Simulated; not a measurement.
# Zn_Si in SiO2 (P3_121), charge +1, part 2 of 2

One charge state (+1) of a substitutional impurity in SiO2 (P3_121), run in a cell of 72 host atoms with 1 Si taken out and 1 Zn put in.

Plane-wave PAW DFT, r2SCAN; relaxation and single points of a defect supercell at fixed charge in a uniform background.

So far: Set-up; Geometry, r2SCAN.

### 3. Single point

Level of this step: plane-wave PAW DFT, r2SCAN; single point of a charged defect supercell on the structure relaxed with r2SCAN; PAW set soft_1.

The relaxed structure is kept and the sampling changed to a 2×2×2 shifted mesh. This run also reports how far each state near the gap is spread, and the spin density at the nuclei.

The sampling is now a 2×2×2 shifted mesh.

Contents of qp1_M1.point/input.yaml:

```yaml
crystal:
  checkpoint: "../qp1_M1.relax.run"
  host: checkpoint
total_charge: 1
basis:
  ecutwfc: 500
  xc_grid: 2
hamiltonian:
  xc: r2scan
  pseudopotentials: { kind: paw, paw: { folder: soft_1 } }
kpoints:
  mp_grid: { grid: [2, 2, 2], shift: [0.5, 0.5, 0.5] }
magnetization:
  spin_polarized: true
  initial_magnetization: 1
  spin_locking: { lock_magnetization: hard }
scf:
  occupations: { method: fermi_dirac, width: 0.01 }
  max_iter: 100
output:
  forces: true
  eigenvalues: true
  charged_corrections:
    epsilon: [2.49, 2.49, 2.52]
    static_epsilon: [4.64, 4.64, 4.86]
    defect_position: [0.265514, 0.265514, 0.5]
  eigenstates: { localisation: true }
  populations: true
  efg: {}
checkpoint:
  read: "../qp1_M1.relax.run"
  write: "../qp1_M1.point.run"
  compress: false
  write_wavefunctions: false
  write_every: 100000
```

Started as:

```console
$ dft run input.yaml --threads 4 --pin off --max-ram 15073MiB --backend cpu --events-out ev --progress --plain --runs-dir out
```

Numbers of over 12 decimals in the logs are rounded to 6 here.

The program printed:

```text
[...]
crystal.checkpoint: the structure is that of <dir>, a `relax` run, at its step 12: its result, under r2scan at a charge of 1 e; 72 atoms read, 0 with a starting moment; crystal.structure_sha256 for this input is
[...]
Crystal: 72 atoms, lattice volume = 908.797 Å³
Basis set: ecut = 500 eV, 23025 PW (Γ), exchange–correlation on 144×144×160 points (8 copies of the dense FFT grid, shifted against one another)
Bands: 268, of which v1, the nominal top of the filled ones, is band 196 counted from 1 (195 counted from 0)
Symmetry: 1 space group operations
[...]
k-points: 4 of 8 (time reversal used)
[...]
Stability of the state it starts from, as read at its close in the collinear treatment: not read, because the mixer in use, unlike msr1, does not test its closes by its own steps (another_mixer); its run was given moments
Starting moments: Σ|m| = 1 μB on 72 of 72 sites; this step starts from the density that it was given
[...]
SCF iter  12: F=-45401.658405 eV  HF=-45401.658405 eV  |F-HF|=3.57e-9  |Δ(HF+E_count)|=   2.58e-8  Δρ=1.31e-6 (↑9.29e-7 ↓1.31e-6)  dr2=2.51e-8  dr2_τ=2.51e-10  dr2_m=1.11e-9  M=1.000 μB ∫|m|=3.226 μB  ethr=2.56e-11  ⟨swp⟩=7.4  Hψ=8218  notcnv=0
SCF 1 converged in 12 iterations: F = -45401.658405 eV  dr2 = 2.51e-8
[...]
this state was not tested for a lower state beside it, because the mixer in use, unlike msr1, does not test its closes by its own steps (another_mixer; see scf.mixing.algorithm and scf.lower_state_search)
SCF converged after 12 iterations
Magnetization: 1.0000 μB (196.0000 up, 195.0000 down)
Absolute magnetization: 3.2371 μB (∫|ρ↑−ρ↓|, with the PAW one-centre terms)
[...]
Per-site moments (μB) at R_I (Å): [(-0.00012657, 0.666161), (-0.00246383, 0.661202), (-8.993143251690909e-5, 0.663752), [... 69 left out ...]
Free energy (F): -45401.658405 eV
[...]
Internal energy: -45401.658405 eV  (E = F + TS)
E sigma→0 (E₀):  -45401.658405 eV
Entropy (-TS):   -0.000000 eV (-0.000 meV/atom)
Fermi energy:    2.431116 (↑ 2.366919, ↓ 2.431116) eV
[...]
--- Forces (eV/Å), atoms counted from 1 ---
  atom   1  Si    -0.00040197    -0.00534991     0.00297706
  atom   2  Si     0.00143060     0.00624540     0.00804265
  [... 1 atom left out ...]
  atom   4  O      0.02075646    -0.00462840     0.01265236
  [... 4 atoms left out ...]
  atom   9  O      0.00901094     0.00027297     0.00817573
  atom  10  Zn    -0.01551638    -0.01302941    -0.00505414
  [... 1 atom left out ...]
  atom  12  Si     0.00146368    -0.00739251     0.00406561
  [... 1 atom left out ...]
  atom  14  O      0.00195128    -0.00104939     0.00824745
  [... 1 atom left out ...]
  atom  16  O     -0.00386693     0.01033620    -0.01774958
  [... 13 atoms left out ...]
  atom  30  Si    -0.00380965    -0.00362623     0.00040300
  [... 1 atom left out ...]
  atom  32  O     -0.00401860     0.00013988     0.00197118
  [... 5 atoms left out ...]
  atom  38  Si     0.00527593    -0.01686657    -0.00706254
  [... 34 atoms left out ...]
  max |Σ_I F_I| component: 1.90e-3 eV/Å
--- PAW observables at the nuclei: V_zz in 10²¹ V/m², potentials from the cell's mean, atoms counted from 1 ---
  [... 2 lines on atoms farther from the defect left out ...]
  atom   2  Si V_zz =    -1.108787   η = 0.4918   by run symmetry: allowed
            electrostatic potential = -1354.299539 V   contact ρ = 12845.619931 e/Å³   contact ρ_s (e/Å³): all electrons -0.190397, valence -0.184686
  [... 2 lines on atoms farther from the defect left out ...]
  atom   4  O  V_zz =    +9.177371   η = 0.9148   by run symmetry: allowed
[...]
atom   9  O  V_zz =   +17.660802   η = 0.5903   by run symmetry: allowed
[...]
atom  10  Zn V_zz =    -3.174599   η = 0.5710   by run symmetry: allowed
[...]
atom  12  Si V_zz =    -1.133746   η = 0.2245   by run symmetry: allowed
[...]
atom  14  O  V_zz =   +18.299027   η = 0.5617   by run symmetry: allowed
[...]
atom  16  O  V_zz =    +9.448890   η = 0.8027   by run symmetry: allowed
[...]
atom  30  Si V_zz =    +2.419703   η = 0.6659   by run symmetry: allowed
[...]
atom  32  O  V_zz =    +8.599875   η = 0.2078   by run symmetry: allowed
[...]
atom  38  Si V_zz =    +2.273020   η = 0.6945   by run symmetry: allowed
[...]
F Makov-Payne    = n/a  (the rows are of the electrons' constant alone; dft place-levels tells what screens the charge)
[...]
--- Band table (eV; the first three rows and the last of 8) ---
[...]
[... further k-points left out ...]
--- Löwdin populations: 72 sites ---
  site symbol       q [e]    m [muB]
     0     Si      2.1916    -0.0010
     1     Si      2.2131    -0.0183
  [... 1 atom left out ...]
     3      O      6.7559     0.4225
  [... 4 atoms left out ...]
     8      O      6.5842     0.7547
     9     Zn     10.3410     0.0263
  [... 1 atom left out ...]
    11     Si      2.2159    -0.0177
  [... 1 atom left out ...]
    13      O      6.5697    -0.7761
  [... 1 atom left out ...]
    15      O      6.7727     0.4161
  [... 13 atoms left out ...]
    29     Si      2.2012     0.0301
  [... 1 atom left out ...]
    31      O      6.7802     0.0122
  [... 5 atoms left out ...]
    37     Si      2.2016    -0.0299
  [... 34 atoms left out ...]
  spilling = 0.013185 (of n_electrons = 391.000000)
```

It took 3.8 min on 4 threads of Intel Xeon Platinum 8259CL at 2.50GHz (Skylake/Cascade Lake), shared host; peak memory 6.5 GiB.

In the SCF lines HF is the Harris–Foulkes energy and dr2 the Hartree energy of the density residual, in eV; the loop may stop once dr2 is under the threshold and the program's other checks hold. Hψ counts applications of the Hamiltonian.

Under r2SCAN at a 2×2×2 shifted mesh the largest force component on this structure is 0.02 eV/Å.

States next to the filling edge at the first k-point, on the run's own zero (eigenstates.tsv). The participation number counts the atoms that a state is spread over, of 72; bands count from 0.

| spin | band | energy (eV) | occupation | participation | largest share on | share |
| --- | --- | --- | --- | --- | --- | --- |
| down | 189 | 1.899 | 1.00 | 29.7 | O59 | 0.07 |
| down | 190 | 1.947 | 1.00 | 36.8 | O16 | 0.06 |
| down | 191 | 1.963 | 1.00 | 30.1 | O63 | 0.07 |
| down | 192 | 1.986 | 1.00 | 35.5 | O31 | 0.06 |
| down | 193 | 2.011 | 1.00 | 28.1 | O70 | 0.08 |
| down | 194 | 2.265 | 1.00 | 6.0 | O16 | 0.30 |
| down | 195 | 2.595 | 0.00 | 5.5 | O4 | 0.29 |
| down | 196 | 2.766 | 0.00 | 4.3 | O9 | 0.43 |
| down | 197 | 9.324 | 0.00 | 41.9 | Zn10 | 0.08 |
| down | 198 | 9.986 | 0.00 | 38.8 | Zn10 | 0.09 |
| down | 199 | 10.137 | 0.00 | 52.8 | O40 | 0.04 |
| up | 190 | 1.855 | 1.00 | 35.7 | O63 | 0.05 |
| up | 191 | 1.895 | 1.00 | 29.6 | O59 | 0.07 |
| up | 192 | 1.942 | 1.00 | 32.3 | O36 | 0.07 |
| up | 193 | 1.964 | 1.00 | 33.0 | O25 | 0.06 |
| up | 194 | 1.985 | 1.00 | 27.0 | O58 | 0.08 |
| up | 195 | 2.031 | 1.00 | 32.5 | O63 | 0.06 |
| up | 196 | 2.704 | 0.00 | 2.1 | O14 | 0.68 |
| up | 197 | 9.292 | 0.00 | 36.9 | Zn10 | 0.10 |
| up | 198 | 9.956 | 0.00 | 38.9 | Zn10 | 0.09 |
| up | 199 | 10.124 | 0.00 | 52.9 | O40 | 0.04 |
| up | 200 | 10.356 | 0.00 | 54.0 | O5 | 0.04 |

Under r2SCAN at the first k-point of a 2×2×2 shifted mesh, the highest filled state is spin down, spread over 6 of 72 atoms, and the lowest empty one, 0.33 eV above it, is spin down, spread over 5 of 72 atoms.

Löwdin populations of the atoms near the centre, and their excess over far atoms of the same element, which can also hold differences between inequivalent host sites (the log counts sites from 0):

| atom | distance from the centre (Å) | electrons | excess |
| --- | --- | --- | --- |
| Zn10 | 0.11 | 10.341 | - |
| O16 | 1.79 | 6.773 | -0.012 |
| O4 | 1.80 | 6.756 | -0.029 |
| O9 | 1.98 | 6.584 | -0.200 |
| O14 | 2.00 | 6.570 | -0.215 |
| Si12 | 3.10 | 2.216 | 0.024 |
| Si2 | 3.12 | 2.213 | 0.021 |
| Si38 | 3.28 | 2.202 | 0.009 |

The largest moments in the atoms' spheres: O14 -0.57, O9 0.56, O4 0.31, O16 0.31, O35 -0.08, O42 0.08 μB.

From the caveats of place-levels on the r2SCAN run of this state at a 2×2×2 shifted mesh, each cut to its opening words:

- charge +1 (1 μB): its displacements don't fall off away from the defect: farther atoms stand 0.057 Å off the host's places
- charge +1 (1 μB): flagged: stability check not made

### 4. What came out

| Item | Value |
| --- | --- |
| charge | +1 |
| total moment | 1.00 μB, locked in the input |
| energy over the lowest state of this charge, uncorrected | 0.02 eV |
| energy gained in the first finished relaxation of this state as set up | 6.54 eV, from the randomly displaced start |
| largest displacement from the ideal sites | 0.42 Å |
| neighbours of Zn10 | O 1.85, O 1.86, O 1.92, O 1.92, Si 3.16, Si 3.17 Å |
| correction by place-levels, image charge and alignment (r2SCAN) | 0.35 eV |
| move of Zn10 off its site | 0.11 Å |
| highest filled state at the first k-point | spin down, spread over 6 of 72 atoms |
| lowest empty state at the first k-point | 0.33 eV above it, spin down, spread over 5 of 72 atoms |
| largest moment in an atom's sphere | -0.57 μB on O14; 1 other comes within a tenth of that |

**Reading.** At charge +1 the cell relaxes by 6.54 eV from its start (a figure that depends in part on that start) in its first finished relaxation; after the last one (r2SCAN) atoms stand up to 0.42 Å from the ideal sites; at the first k-point the highest filled state is spread over 6 of 72 atoms and the lowest empty one lies 0.33 eV above it. place-levels (r2SCAN) holds charge +1 at 3 μB (lowest) and 1 μB (0.02 eV over the lowest), and puts (+1/0) at 0.09 eV above the valence top, with a gap of 6.60 eV. Another run of this charge, with another spin or start, lies 0.02 eV lower under r2SCAN at a 2×2×2 shifted mesh, a margin that sampling or further relaxation can turn. The energy fell by 6.535 eV from the randomly displaced start; against the sites as typed, O14 ends farthest off, by 0.42 Å, once the mean shift is taken out. Limits: r2SCAN makes the gap too small and tends to spread out bound carriers.

[Logs are printed without paths, hosts, clocks, repeated set-up lines and the standing remarks that a program may print on its own settings, such as how far it seeks lower states.]

[Hosts, paths, dates, database ids (printed as entryN), source tags and the programs' standing remarks are cut or masked in the printed files.]

[A defect's name tells the site on which it was built; relaxed atoms can leave that site.]

[For some hosts the program warned that the k-mesh of the response run may be too coarse for force constants and the static dielectric constant; such warnings are not shown here.]
